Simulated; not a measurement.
# GdSF: parallel and opposed starts

Aim: find out whether GdSF carries moments, and which collinear order costs least.

Method: LDA with U = 6 eV on Gd f; plane-wave spin-polarised DFT, collinear, default PAW files, self-consistent single point.

## (1) Set-up

Symmetry: P4/nmm, No. 129, tetragonal system. The conventional cell has a = 3.830 Å, b = 3.830 Å, c = 6.853 Å, α = 90.00°, β = 90.00°, γ = 90.00°. Nearest to Gd lie 4 F at 2.48 Å and 5 S at 2.84 to 2.85 Å. S has 5 Gd at 2.84 to 2.85 Å nearest. F has 4 Gd at 2.48 Å nearest. Farther neighbours and most contacts between anions are not listed.

Structure file:

```cif
data_structure
_symmetry_space_group_name_H-M 'P4/nmm:1'
_symmetry_Int_Tables_number 129
_cell_length_a 3.8297
_cell_length_b 3.8297
_cell_length_c 6.8529
_cell_angle_alpha 90.000
_cell_angle_beta 90.000
_cell_angle_gamma 90.000
_cell_volume 100.51
loop_
_atom_site_label
_atom_site_type_symbol
_atom_site_symmetry_multiplicity
_atom_site_Wyckoff_symbol
_atom_site_fract_x
_atom_site_fract_y
_atom_site_fract_z
_atom_site_occupancy
Gd1 Gd 2 c 0.50000 0.00000 0.22950 1
S1 S 2 c 0.50000 0.00000 0.64500 1
F1 F 2 a 0.00000 0.00000 0.00000 1
```

## (2) Order 1, typed as ferro ++

The first start has every moment pointing the same way.

Input file input.yaml:

```yaml
crystal:
  lattice:
    - [3.8297, 0.0, 0.0]
    - [0.0, 3.8297, 0.0]
    - [0.0, 0.0, 6.8529]
  atoms:
    - { symbol: Gd, position: [0.5, 0.0, 0.2295], spin: 7.0 }
    - { symbol: Gd, position: [0.0, 0.5, 0.7705], spin: 7.0 }
    - { symbol: S, position: [0.5, 0.0, 0.645] }
    - { symbol: S, position: [0.0, 0.5, 0.355] }
    - { symbol: F, position: [0.0, 0.0, 0.0] }
    - { symbol: F, position: [0.5, 0.5, 0.0] }
magnetization:
  spin_polarized: true
kpoints:
  mp_grid: { grid: [8, 8, 6] }
hamiltonian:
  xc: lda
  hubbard:
    sites: [{ species: Gd, l: f, u_eff: 6.0 }]
    projectors: ortho-atomic
scf:
  occupations: { method: fermi_dirac, width: 0.02 }
checkpoint:
  write: ground.run
  compress: false
  write_wavefunctions: false
  write_every: 100000
```

Command:

```
> dft run input.yaml --threads 4 --pin off --max-ram 8192MiB --backend cpu --events-out ev --progress --plain --runs-dir out
```

Numbers of over 12 decimals in the logs are rounded to 6 here.

Log:

```text
Engine: dft, aarch64-unknown-linux-gnu
Pseudopotentials: kind: paw
Pseudopotential: Gd, paw, valence charge 18, recommended cutoff 420 eV (normal), Gd.paw
Pseudopotential: S, paw, valence charge 6, recommended cutoff 420 eV (normal), S.paw
Pseudopotential: F, paw, valence charge 7, recommended cutoff 420 eV (normal), F.paw
Functional definition: SPW92
  exchange = slater_x
  correlation = pw_c
Crystal: 6 atoms, lattice volume = 100.509 Å³
Basis set: ecut = 420 eV, 1951 PW (Γ)
Bands: 46, of which v1, the nominal top of the filled ones, is band 31 counted from 1 (30 counted from 0)
Symmetry: 16 space group operations
Space group: P4/nmm (ITA 129), of the structure as read, at distance tolerance 4.6e-5 Å
Magnetic group: BNS 129.411 (UNI 1071), of the structure as read, at distance tolerance 4.6e-5 Å
k-points: 60 of 384
Non-local potential: Gd, projectors of the file, l = 0: 3, l = 1: 2, l = 2: 2, l = 3: 3
Non-local potential: S, projectors of the file, l = 0: 2, l = 1: 2, l = 2: 2
Non-local potential: F, projectors of the file, l = 0: 2, l = 1: 2, l = 2: 1
PAW form: soft (Blöchl's): semilocal exchange-correlation on the pseudo side does not see the compensation charge
PAW frozen core: Gd, regenerated for the run's functional, and the local potential with it (the file was generated under x = pbe(κ = 0.804, μ = 0.219515), c = pbe(β = 0.066725))
PAW frozen core: S, regenerated for the run's functional, and the local potential with it (the file was generated under x = pbe(κ = 0.804, μ = 0.219515), c = pbe(β = 0.066725))
PAW frozen core: F, regenerated for the run's functional, and the local potential with it (the file was generated under x = pbe(κ = 0.804, μ = 0.219515), c = pbe(β = 0.066725))
PAW one-centre angular grid: Gd, 590 points (default); XC on 64 Gauss nodes
PAW one-centre angular grid: S, 110 points (default); XC on 64 Gauss nodes
PAW one-centre angular grid: F, 110 points (default); XC on 64 Gauss nodes
Initial density: superposition of atomic densities (chi_scale 0.1, normalization cell, long waves kept (reshape's long-wave potential 0.88 eV rms))
Starting moments: Σ|m| = 14 μB on 2 of 6 sites
Initial wavefunctions: pseudopotential atomic-orbital guess
Functional: x = slater, c = lda
SCF iter   1: F=—  HF=-21626.688436 eV  |F-HF|=—  |Δ(HF+E_count)|=         —  Δρ=2.49e-1 (↑2.49e-1 ↓2.42e-1)  dr2=4.33e2  dr2_m=1.29e-1  M=13.933 μB ∫|m|=14.091 μB  β_m=0.30  ethr=3.10e-3  ⟨swp⟩=6.7  Hψ=22056  notcnv=0
Mixer restart at iter 1: flushing history
preconditioner: auto → Kerker (q_TF=auto, 2.517 Å⁻¹)  [metal: Δε(μ)=0.000 eV  Ē_g=12.922 eV  σ=0.020 eV  W_gap=0.01  n_scr=36 (ndim 8)  ℏωp=28.2 eV  f_vac=0.000  D(μ)=6.65/eV (n_scr^D=66)]
spin=Collinear: Kerker preconditioning applied to the charge; magnetization (m = ρ↑ − ρ↓) channel mixes plain (no charge-response kernel on spin).
SCF iter   2: F=—  HF=-21595.478639 eV  |F-HF|=—  |Δ(HF+E_count)|=    3.12e1  Δρ=5.98e-2 (↑5.59e-2 ↓5.98e-2)  dr2=1.66e1  dr2_m=5.27e-1  M=14.000 μB ∫|m|=14.028 μB  β_m=0.29  ethr=3.10e-3  ⟨swp⟩=4.6  Hψ=17305  notcnv=0  defer=484
preconditioner: auto → Resta (q_TF=auto, 2.517 Å⁻¹)  ε∞=5.5  [insulator: Δε(μ)=1.269 eV  Ē_g=13.234 eV  σ=0.020 eV  W_gap=1.00  n_scr=36 (ndim 8)  ℏωp=28.2 eV  f_vac=0.000  D(μ)=0.00/eV (n_scr^D=0)  ε∞_Penn≈5.5]
spin=Collinear: Resta preconditioning applied to the charge; magnetization (m = ρ↑ − ρ↓) channel mixes plain (no charge-response kernel on spin).
SCF iter   3: F=—  HF=-21593.883367 eV  |F-HF|=—  |Δ(HF+E_count)|=    1.60e0  Δρ=3.50e-2 (↑3.22e-2 ↓3.50e-2)  dr2=8.60e0  dr2_m=3.48e-1  M=14.000 μB ∫|m|=14.071 μB  β_m=0.53  ethr=3.10e-3  ⟨swp⟩=3.1  Hψ=12369  notcnv=0  defer=534
SCF iter   4: F=—  HF=-21593.212078 eV  |F-HF|=—  |Δ(HF+E_count)|=   6.71e-1  Δρ=1.62e-2 (↑1.62e-2 ↓1.61e-2)  dr2=1.93e0  dr2_m=9.72e-3  M=14.000 μB ∫|m|=14.243 μB  β_m=0.61  ethr=3.10e-3  ⟨swp⟩=4.3  Hψ=13352  notcnv=0  defer=521
SCF iter   5: F=—  HF=-21592.866118 eV  |F-HF|=—  |Δ(HF+E_count)|=   3.46e-1  Δρ=7.66e-3 (↑7.66e-3 ↓7.37e-3)  dr2=5.59e-1  dr2_m=1.20e-3  M=14.000 μB ∫|m|=14.282 μB  β_m=0.71  ethr=3.10e-3  ⟨swp⟩=2.9  Hψ=8184  notcnv=0  defer=520
SCF iter   6: F=—  HF=-21592.714032 eV  |F-HF|=—  |Δ(HF+E_count)|=   1.52e-1  Δρ=4.71e-3 (↑4.62e-3 ↓4.71e-3)  dr2=1.59e-1  dr2_m=3.67e-3  M=14.000 μB ∫|m|=14.294 μB  β_m=0.82  ethr=9.01e-4  ⟨swp⟩=4.4  Hψ=10447  notcnv=0  defer=520
SCF iter   7: F=—  HF=-21592.694582 eV  |F-HF|=—  |Δ(HF+E_count)|=   1.95e-2  Δρ=2.58e-3 (↑2.57e-3 ↓2.58e-3)  dr2=5.87e-2  dr2_m=4.95e-5  M=14.000 μB ∫|m|=14.291 μB  β_m=0.88  ethr=2.56e-4  ⟨swp⟩=3.1  Hψ=8145  notcnv=0  defer=520
SCF iter   8: F=—  HF=-21592.679825 eV  |F-HF|=—  |Δ(HF+E_count)|=   1.48e-2  Δρ=1.23e-3 (↑1.17e-3 ↓1.23e-3)  dr2=1.14e-2  dr2_m=2.75e-5  M=14.000 μB ∫|m|=14.291 μB  β_m=0.94  ethr=9.47e-5  ⟨swp⟩=3.6  Hψ=8666  notcnv=0  defer=520
SCF iter   9: F=—  HF=-21592.677125 eV  |F-HF|=—  |Δ(HF+E_count)|=   2.70e-3  Δρ=5.47e-4 (↑5.23e-4 ↓5.47e-4)  dr2=2.21e-3  dr2_m=6.89e-6  M=14.000 μB ∫|m|=14.291 μB  β_m=0.97  ethr=1.84e-5  ⟨swp⟩=3.2  Hψ=8865  notcnv=0  defer=520
SCF iter  10: F=—  HF=-21592.676482 eV  |F-HF|=—  |Δ(HF+E_count)|=   6.43e-4  Δρ=2.72e-5 (↑2.56e-5 ↓2.72e-5)  dr2=3.67e-6  dr2_m=6.26e-8  M=14.000 μB ∫|m|=14.291 μB  β_m=0.99  ethr=3.57e-6  ⟨swp⟩=2.9  Hψ=9842  notcnv=0  defer=518
SCF iter  11: F=—  HF=-21592.676485 eV  |F-HF|=—  |Δ(HF+E_count)|=   3.33e-6  Δρ=1.16e-5 (↑8.03e-6 ↓1.16e-5)  dr2=4.64e-7  dr2_m=1.21e-8  M=14.000 μB ∫|m|=14.291 μB  β_m=0.99  ethr=5.91e-9  ⟨swp⟩=3.1  Hψ=10971  notcnv=0  defer=516
SCF iter  12: F=-21592.676485 eV  HF=-21592.676485 eV  |F-HF|=3.10e-8  |Δ(HF+E_count)|=   5.44e-9  Δρ=3.91e-6 (↑3.51e-6 ↓3.91e-6)  dr2=3.95e-8  dr2_m=4.20e-10  M=14.000 μB ∫|m|=14.291 μB  ethr=1.61e-10  ⟨swp⟩=11.0  Hψ=28502  notcnv=0
SCF 1 converged in 12 iterations: F = -21592.676485 eV  dr2 = 3.95e-8
  greatest PAW one-centre occupation: 0.997 electrons in one spin orbital (limit 2), on the Gd atom at site 1 (counted from 0), in its partial waves of l = 0
SCF converged after 12 iterations
Magnetization: 14.0000 μB (38.0000 up, 24.0000 down)
Absolute magnetization: 14.2907 μB (∫|ρ↑−ρ↓|, with the PAW one-centre terms)
Spin contamination: 0.0181 ħ² per cell (⟨S²⟩ above its minimum at these occupations)
Per-site moments (μB) at R_I (Å): [(6.918713, 1.022148), (6.918713, 1.022148), (-0.054020, 1.172035), (-0.054020, 1.172035), (-0.00860403, 1.022148), (-0.00860403, 1.022148)]
Free energy (F): -21592.676485 eV
Harris-Foulkes:  -21592.676485 eV  (|F-HF|=3.10e-8)
Internal energy: -21592.676485 eV  (E = F + TS)
E sigma→0 (E₀):  -21592.676485 eV
Fermi energy:    11.349709 eV
--- Per-component energies (eV) ---
  E_band       = -78.626020
  E_kinetic    = 1435.129962
  E_local      = -5584.068100  (includes V_loc(G=0)·N_el)
  E_nonlocal   = 795.200875
  E_hartree    = 2282.337899
  E_xc         = -816.145546
  E_vxc        = -888.740467  (∫ρ·V_xc dr)
  E_hubbard    = 0.324714  (on-site DFT+U / exact-exchange correction)
  E_vhub       = -41.589418  (the Hubbard potential's part of the band-sum identity)
  E_paw        = -14001.503189  (= ΣΔE_a)
  E_vpaw       = -359.237330  (= ΣTr[D̂ρ^β])
  E_aug_tail   = 0.004028  (compensation charges beyond the density's cutoff)
  E_ewald      = -5707.048093
  E_core_change = 3.090965  (= ΣΔE_core)
  E_smearing   = -0.000000  (= −TS)
  E_closure    = 0.000000  (closes the sum)
  Σ components = -21592.676485   (vs F -21592.676485, Δ=0.00e0)
Occupation matrices written to <dir>
```

It took 16 s on 4 threads of Arm Neoverse V2, shared host; peak memory 0.85 GiB.

Site moment by atom:

```
atom  site moment (μB)
 Gd1              6.92
 Gd2              6.92
  S3             -0.05
  S4             -0.05
  F5             -0.01
  F6             -0.01
```

The run ends ferromagnetic, with moments up to 6.92 μB.

## (3) Run 2 (antiferro q=(1/2,1/2,0) +−+−)

Wavevectors q are in fractions of the reciprocal vectors of the first cell as typed.

Now an order with opposed moments, at the same cutoff and smearing.

This order needs a doubled cell of 12 atoms.

input.yaml, the sections that differ from step 2:

```yaml
crystal:
  lattice:
    - [7.6594, 0.0, 0.0]
    - [3.8297, 3.8297, 0.0]
    - [0.0, 0.0, 6.8529]
  atoms:
    - { symbol: Gd, position: [0.25, 0.0, 0.2295], spin: 7.0 }
    - { symbol: Gd, position: [0.75, 0.0, 0.2295], spin: -7.0 }
    - { symbol: Gd, position: [0.75, 0.5, 0.7705], spin: 7.0 }
    - { symbol: Gd, position: [0.25, 0.5, 0.7705], spin: -7.0 }
    - { symbol: S, position: [0.25, 0.0, 0.645] }
    - { symbol: S, position: [0.75, 0.0, 0.645] }
    - { symbol: S, position: [0.75, 0.5, 0.355] }
    - { symbol: S, position: [0.25, 0.5, 0.355] }
    - { symbol: F, position: [0.0, 0.0, 0.0] }
    - { symbol: F, position: [0.5, 0.0, 0.0] }
    - { symbol: F, position: [0.0, 0.5, 0.0] }
    - { symbol: F, position: [0.5, 0.5, 0.0] }
kpoints:
  mp_grid: { grid: [4, 8, 6] }
# magnetization, hamiltonian, scf, checkpoint: as in step 2
```

Log:

```text
[...]
Crystal: 12 atoms, lattice volume = 201.018 Å³
Basis set: ecut = 420 eV, 3915 PW (Γ)
Bands: 92, of which v1, the nominal top of the filled ones, is band 62 counted from 1 (61 counted from 0)
Symmetry: 8 space group operations
[...]
k-points: 52 of 192
[...]
Starting magnetic order: antiferromagnet; a translation exchanges its spin sublattices: spin-degenerate at every k-point
[...]
SCF iter   1: F=—  HF=-43254.791155 eV  |F-HF|=—  |Δ(HF+E_count)|=         —  Δρ=2.47e-1 (↑2.47e-1 ↓2.47e-1)  dr2=8.45e2  dr2_m=2.26e0  M=-0.005 μB ∫|m|=30.648 μB  β_m=0.30  ethr=3.10e-3  ⟨swp⟩=5.8  Hψ=37068  notcnv=0  defer=311
[...]
SCF iter   1: F=—  HF=-43185.350520 eV  |F-HF|=—  |Δ(HF+E_count)|=         —  Δρ=4.11e-5 (↑4.07e-5 ↓4.11e-5)  dr2=1.05e-5  dr2_m=1.33e-6  M=0.000 μB ∫|m|=28.433 μB  ethr=3.02e-9  ⟨swp⟩=2.9  Hψ=76453  notcnv=0
iteration 1: the SCF starts in the orbital order of the open f shells that the search before it chose, by its bands or by converging an SCF in each of two, with that order's moments; no other order was found more than 0.2 meV higher (one found slightly lower counts as degenerate)
[...]
SCF iter   2: F=—  HF=-43185.350534 eV  |F-HF|=—  |Δ(HF+E_count)|=         —  Δρ=5.51e-5 (↑5.51e-5 ↓5.36e-5)  dr2=5.18e-5  dr2_m=3.19e-7  M=0.000 μB ∫|m|=28.432 μB  β_m=0.30  ethr=3.02e-9  ⟨swp⟩=3.4  Hψ=17577  notcnv=0
[...]
SCF iter   6: F=-43185.350518 eV  HF=-43185.350518 eV  |F-HF|=2.94e-9  |Δ(HF+E_count)|=   2.49e-8  Δρ=6.88e-7 (↑6.83e-7 ↓6.88e-7)  dr2=4.09e-9  dr2_m=6.61e-12  M=0.000 μB ∫|m|=28.433 μB  ethr=6.16e-11  ⟨swp⟩=1.0  Hψ=26000  notcnv=0
SCF 1 converged in 6 iterations: F = -43185.350518 eV  dr2 = 4.09e-9
[...]
SCF converged after 17 iterations (11 of them in the search for the orbital order of the open f shells)
Magnetization: 0.0000 μB (62.0000 up, 62.0000 down)
Absolute magnetization: 28.4342 μB (∫|ρ↑−ρ↓|, with the PAW one-centre terms)
[...]
Per-site moments (μB) at R_I (Å): [(6.918932, 1.022148), (-6.918932, 1.022148), (6.918932, 1.022148), (-6.918932, 1.022148), (-0.011877, 1.172035), (0.011877, 1.172035), (-0.011877, 1.172035), (0.011877, 1.172035), (3.5235929559788205e-9, 1.022148), (3.523593330367924e-9, 1.022148), (3.523592719519716e-9, 1.022148), (3.5235933227910175e-9, 1.022148)]
Free energy (F): -43185.350518 eV
[...]
Internal energy: -43185.350518 eV  (E = F + TS)
E sigma→0 (E₀):  -43185.350518 eV
Fermi energy:    11.425791 eV
[...]
Occupation matrices written to <dir>
```

The job ended after 1.7 min (4 threads; peak memory 1.9 GiB).

Site moment by atom:

```
atom  site moment (μB)
 Gd1              6.92
 Gd2             -6.92
 Gd3              6.92
 Gd4             -6.92
  S5             -0.01
  S6              0.01
  S7             -0.01
  S8              0.01
  F9              0.00
 F10              0.00
 F11              0.00
 F12              0.00
```

The run ends antiferromagnetic, with moments up to 6.92 μB, 0.204 meV an atom above the first run in free energy.

## (4) Order 3, typed as antiferro +−

The density is converged from the given moments; the state reached depends on that start.

input.yaml, the sections that differ from step 3:

```yaml
crystal:
  lattice:
    - [3.8297, 0.0, 0.0]
    - [0.0, 3.8297, 0.0]
    - [0.0, 0.0, 6.8529]
  atoms:
    - { symbol: Gd, position: [0.5, 0.0, 0.2295], spin: 7.0 }
    - { symbol: Gd, position: [0.0, 0.5, 0.7705], spin: -7.0 }
    - { symbol: S, position: [0.5, 0.0, 0.645] }
    - { symbol: S, position: [0.0, 0.5, 0.355] }
    - { symbol: F, position: [0.0, 0.0, 0.0] }
    - { symbol: F, position: [0.5, 0.5, 0.0] }
kpoints:
  mp_grid: { grid: [8, 8, 6] }
# magnetization, hamiltonian, scf, checkpoint: as in step 3
```

Log:

```text
[...]
Crystal: 6 atoms, lattice volume = 100.509 Å³
Basis set: ecut = 420 eV, 1951 PW (Γ)
Bands: 46, of which v1, the nominal top of the filled ones, is band 31 counted from 1 (30 counted from 0)
Symmetry: 8 space group operations
[...]
k-points: 60 of 384 (time reversal used)
[...]
Starting moments: Σ|m| = 14 μB on 2 of 6 sites
[...]
Per-site moments (μB) at R_I (Å): [(6.918892, 1.022148), (-6.918884, 1.022148), (0.025323, 1.172035), (-0.025324, 1.172035), (-2.4844070914095544e-7, 1.022148), (-2.484407094622685e-7, 1.022148)]
Free energy (F): -21592.674864 eV
[...]
Internal energy: -21592.674864 eV  (E = F + TS)
E sigma→0 (E₀):  -21592.674864 eV
Fermi energy:    11.421601 eV
[...]
Occupation matrices written to <dir>
[key lines of the parts left out:]
SCF converged after 14 iterations
Magnetization: 0.0000 μB (31.0000 up, 31.0000 down)
```

Elapsed: 25 s, on 4 threads; peak memory 0.82 GiB; 98 s of CPU time.

Site moment by atom:

```
atom  site moment (μB)
 Gd1              6.92
 Gd2             -6.92
  S3              0.03
  S4             -0.03
  F5              0.00
  F6              0.00
```

The run ends antiferromagnetic, with moments up to 6.92 μB, 0.270 meV an atom above the first run in free energy.

(Part 1 of 2 ends here.)

[Logs and program files are shortened in this print: banners, set-up blocks, solver, clock and traceback lines can be left out without a mark of their own.]

[Logs are printed without paths, hosts, clocks, repeated set-up lines and the standing remarks that a program may print on its own settings, such as how far it seeks lower states.]

[Hosts, paths, dates, database ids (printed as entryN), source tags and the programs' standing remarks are cut or masked in the printed files.]

[Where a cell is said to come from a database of computed structures, the database is the Materials Project.]
